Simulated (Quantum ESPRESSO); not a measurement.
# VO2: which magnetic order is lowest, part 3 of 3

Aim: find out which collinear order of VO2 costs least.

Quantum ESPRESSO 7.5; LDA with U = 2.56 eV on V d (ortho-atomic projectors); plane waves with GBRV 1.5 LDA potentials, no spin-orbit coupling.

So far, absolute magnetization (μB): step 2 (run 1 (ferro ++)) 2.86; step 3 (start 2: antiferro +−) 2.19; step 7 (the lowest state again, with its states saved) 2.86.

The database entry behind the starting cell differs from later determinations by our own check (a about 0.6 % short), so it need not match the best structure at ambient conditions.

**8. Another way to count moments**

Level of this step: LDA with U = 2.56 eV on V d (ortho-atomic projectors); plane waves with GBRV 1.5 LDA potentials, no spin-orbit coupling, projections on orthogonalised atomic orbitals (Quantum ESPRESSO).

projwfc.x projects the saved states on orthogonalised atomic orbitals of the pseudopotential files.

What it wrote:

```text
[banner, memory and clock lines left out]
Program PROJWFC v.7.5 starts

     [... lines left out ...]
     IMPORTANT: XC functional enforced from input :
     Exchange-correlation= PZ
                           (   1   1   0   0   0   0   0)
     Any further DFT definition will be discarded
     Please, verify this is what you really want

     G-vector sticks info

     Check: negative core charge=   -0.000004

     negative rho (up, down):  4.499E-04 2.177E-03

     Gaussian broadening (read from input): ngauss,degauss=   0    0.010000

     Calling projwave ....

  Problem Sizes
  natomwfc =           36
  nbnd     =           41
  nkstot   =          150
  npwx     =         1715
  nkb      =           88

     Atomic states used for projection
     (read from pseudopotential files):

     state #   1: atom   1 (V  ), wfc  1 (l=0 m= 1)
     state #   2: atom   1 (V  ), wfc  2 (l=1 m= 1)
     state #   3: atom   1 (V  ), wfc  2 (l=1 m= 2)
     state #   4: atom   1 (V  ), wfc  2 (l=1 m= 3)
     state #   5: atom   1 (V  ), wfc  3 (l=0 m= 1)
     state #   6: atom   1 (V  ), wfc  4 (l=2 m= 1)
     state #   7: atom   1 (V  ), wfc  4 (l=2 m= 2)
     state #   8: atom   1 (V  ), wfc  4 (l=2 m= 3)
     state #   9: atom   1 (V  ), wfc  4 (l=2 m= 4)
     state #  10: atom   1 (V  ), wfc  4 (l=2 m= 5)
     state #  11: atom   2 (V  ), wfc  1 (l=0 m= 1)
     state #  12: atom   2 (V  ), wfc  2 (l=1 m= 1)
     state #  13: atom   2 (V  ), wfc  2 (l=1 m= 2)
     state #  14: atom   2 (V  ), wfc  2 (l=1 m= 3)
     state #  15: atom   2 (V  ), wfc  3 (l=0 m= 1)
     state #  16: atom   2 (V  ), wfc  4 (l=2 m= 1)
     state #  17: atom   2 (V  ), wfc  4 (l=2 m= 2)
     state #  18: atom   2 (V  ), wfc  4 (l=2 m= 3)
     state #  19: atom   2 (V  ), wfc  4 (l=2 m= 4)
     state #  20: atom   2 (V  ), wfc  4 (l=2 m= 5)
     state #  21: atom   3 (O  ), wfc  1 (l=0 m= 1)
     state #  22: atom   3 (O  ), wfc  2 (l=1 m= 1)
     state #  23: atom   3 (O  ), wfc  2 (l=1 m= 2)
     state #  24: atom   3 (O  ), wfc  2 (l=1 m= 3)
     state #  25: atom   4 (O  ), wfc  1 (l=0 m= 1)
     state #  26: atom   4 (O  ), wfc  2 (l=1 m= 1)
     state #  27: atom   4 (O  ), wfc  2 (l=1 m= 2)
     state #  28: atom   4 (O  ), wfc  2 (l=1 m= 3)
     state #  29: atom   5 (O  ), wfc  1 (l=0 m= 1)
     state #  30: atom   5 (O  ), wfc  2 (l=1 m= 1)
     state #  31: atom   5 (O  ), wfc  2 (l=1 m= 2)
     state #  32: atom   5 (O  ), wfc  2 (l=1 m= 3)
     state #  33: atom   6 (O  ), wfc  1 (l=0 m= 1)
     state #  34: atom   6 (O  ), wfc  2 (l=1 m= 1)
     state #  35: atom   6 (O  ), wfc  2 (l=1 m= 2)
     state #  36: atom   6 (O  ), wfc  2 (l=1 m= 3)

 [... projections of the bands left out ...]

Lowdin Charges:

     Atom #   1: total charge =  11.6463, s =  2.4042, p =  5.9926, d =  3.2495,
                 spin up      =   6.4437, s =  1.2081,
                 spin up      =   6.4437, p =  2.9960, pz=  0.9983, px=  0.9989, py=  0.9989,
                 spin up      =   6.4437, d =  2.2395, dz2=  0.5275, dxz=  0.3590, dyz=  0.3590, dx2-y2=  0.5274, dxy=  0.4667,
                 spin down    =   5.2026, s =  1.1961,
                 spin down    =   5.2026, p =  2.9966, pz=  0.9986, px=  0.9990, py=  0.9990,
                 spin down    =   5.2026, d =  1.0100, dz2=  0.1694, dxz=  0.2315, dyz=  0.2315, dx2-y2=  0.1460, dxy=  0.2317,
                 polarization =   1.2410, s =  0.0120, p = -0.0005, d =  1.2295,
     Atom #   2: total charge =  11.6463, s =  2.4042, p =  5.9926, d =  3.2495,
                 spin up      =   6.4437, s =  1.2081,
                 spin up      =   6.4437, p =  2.9960, pz=  0.9983, px=  0.9989, py=  0.9989,
                 spin up      =   6.4437, d =  2.2395, dz2=  0.5275, dxz=  0.3590, dyz=  0.3590, dx2-y2=  0.5274, dxy=  0.4667,
                 spin down    =   5.2026, s =  1.1961,
                 spin down    =   5.2026, p =  2.9966, pz=  0.9986, px=  0.9990, py=  0.9990,
                 spin down    =   5.2026, d =  1.0100, dz2=  0.1694, dxz=  0.2315, dyz=  0.2315, dx2-y2=  0.1460, dxy=  0.2317,
                 polarization =   1.2410, s =  0.0120, p = -0.0005, d =  1.2295,
     Atom #   3: total charge =   6.6379, s =  1.7667, p =  4.8713, d =  0.0000,
                 spin up      =   3.2565, s =  0.8825,
                 spin up      =   3.2565, p =  2.3740, pz=  0.7986, px=  0.7877, py=  0.7877,
                 spin up      =   3.2565, d =  0.0000, dz2=  0.0000, dxz=  0.0000, dyz=  0.0000, dx2-y2=  0.0000, dxy=  0.0000,
                 spin down    =   3.3815, s =  0.8842,
                 spin down    =   3.3815, p =  2.4973, pz=  0.8306, px=  0.8333, py=  0.8333,
                 spin down    =   3.3815, d =  0.0000, dz2=  0.0000, dxz=  0.0000, dyz=  0.0000, dx2-y2=  0.0000, dxy=  0.0000,
                 polarization =  -0.1250, s = -0.0018, p = -0.1233, d =  0.0000,
     Atom #   4: total charge =   6.6379, s =  1.7667, p =  4.8713, d =  0.0000,
                 spin up      =   3.2565, s =  0.8825,
                 spin up      =   3.2565, p =  2.3740, pz=  0.7986, px=  0.7877, py=  0.7877,
                 spin up      =   3.2565, d =  0.0000, dz2=  0.0000, dxz=  0.0000, dyz=  0.0000, dx2-y2=  0.0000, dxy=  0.0000,
                 spin down    =   3.3815, s =  0.8842,
                 spin down    =   3.3815, p =  2.4973, pz=  0.8306, px=  0.8333, py=  0.8333,
                 spin down    =   3.3815, d =  0.0000, dz2=  0.0000, dxz=  0.0000, dyz=  0.0000, dx2-y2=  0.0000, dxy=  0.0000,
                 polarization =  -0.1250, s = -0.0018, p = -0.1233, d =  0.0000,
     Atom #   5: total charge =   6.6379, s =  1.7667, p =  4.8713, d =  0.0000,
                 spin up      =   3.2565, s =  0.8825,
                 spin up      =   3.2565, p =  2.3740, pz=  0.7986, px=  0.7877, py=  0.7877,
                 spin up      =   3.2565, d =  0.0000, dz2=  0.0000, dxz=  0.0000, dyz=  0.0000, dx2-y2=  0.0000, dxy=  0.0000,
                 spin down    =   3.3815, s =  0.8842,
                 spin down    =   3.3815, p =  2.4973, pz=  0.8306, px=  0.8333, py=  0.8333,
                 spin down    =   3.3815, d =  0.0000, dz2=  0.0000, dxz=  0.0000, dyz=  0.0000, dx2-y2=  0.0000, dxy=  0.0000,
                 polarization =  -0.1250, s = -0.0018, p = -0.1233, d =  0.0000,
     Atom #   6: total charge =   6.6379, s =  1.7667, p =  4.8713, d =  0.0000,
                 spin up      =   3.2565, s =  0.8825,
                 spin up      =   3.2565, p =  2.3740, pz=  0.7986, px=  0.7877, py=  0.7877,
                 spin up      =   3.2565, d =  0.0000, dz2=  0.0000, dxz=  0.0000, dyz=  0.0000, dx2-y2=  0.0000, dxy=  0.0000,
                 spin down    =   3.3815, s =  0.8842,
                 spin down    =   3.3815, p =  2.4973, pz=  0.8306, px=  0.8333, py=  0.8333,
                 spin down    =   3.3815, d =  0.0000, dz2=  0.0000, dxz=  0.0000, dyz=  0.0000, dx2-y2=  0.0000, dxy=  0.0000,
                 polarization =  -0.1250, s = -0.0018, p = -0.1233, d =  0.0000,
     Spilling Parameter:   0.0031
```

Elapsed: 2.8 s, on 2 MPI ranks of Intel Xeon Platinum 8488C (Sapphire Rapids), shared host; peak memory 0.13 GiB.

```tsv
atom	moment in the sphere (μB)	Löwdin moment (μB)	Löwdin charge (e)
V1	0.914	1.241	11.646
V2	0.914	1.241	11.646
O3	-0.099	-0.125	6.638
O4	-0.099	-0.125	6.638
O5	-0.099	-0.125	6.638
O6	-0.099	-0.125	6.638
```

**9. Occupations of the corrected shells in the lowest state**

Occupations of the Hubbard shells:

```tsv
block	type	shell	spin	electrons	occupation numbers
1	V	3d	up	2.24	0.350 0.362 0.367 0.528 0.632
1	V	3d	down	1.01	0.119 0.146 0.158 0.282 0.305
2	V	3d	up	2.24	0.350 0.362 0.367 0.528 0.632
2	V	3d	down	1.01	0.119 0.146 0.158 0.282 0.305
```

**10. Summary of results**

```json
{
 "lowest state found": "ferromagnetic (from ferro ++)",
 "largest site moment": "0.914 μB",
 "next state with moments": "antiferromagnetic, 134 meV a seeded atom higher",
 "state without moments (under the same U)": "238 meV a seeded atom higher"
}
```

**Reading.** Under a U the spinless run pays the Hubbard penalty of a partly filled shell, so its energy overstates what forming the moments gains. The largest moment reads 0.91 μB in the sphere and 1.24 μB by Löwdin projection; a site moment hangs on how space is shared out. This is the lowest of 3 collinear or spinless starts, no proof of the ground state. Energies are free energies at an electronic temperature of 1160 K, which lowers moments and differences where the moments are itinerant. The smearing term is large for its width, so states at the Fermi level are partly filled: at this level the cell is a metal or has a gap of a few widths at most.

[Logs and program files are shortened in this print: banners, set-up blocks, solver, clock and traceback lines can be left out without a mark of their own.]

[Logs are printed without paths, hosts, clocks, repeated set-up lines and the standing remarks that a program may print on its own settings, such as how far it seeks lower states.]

[Hosts, paths, dates, database ids (printed as entryN), source tags and the programs' standing remarks are cut or masked in the printed files.]

[Where a cell is said to come from a database of computed structures, the database is the Materials Project.]
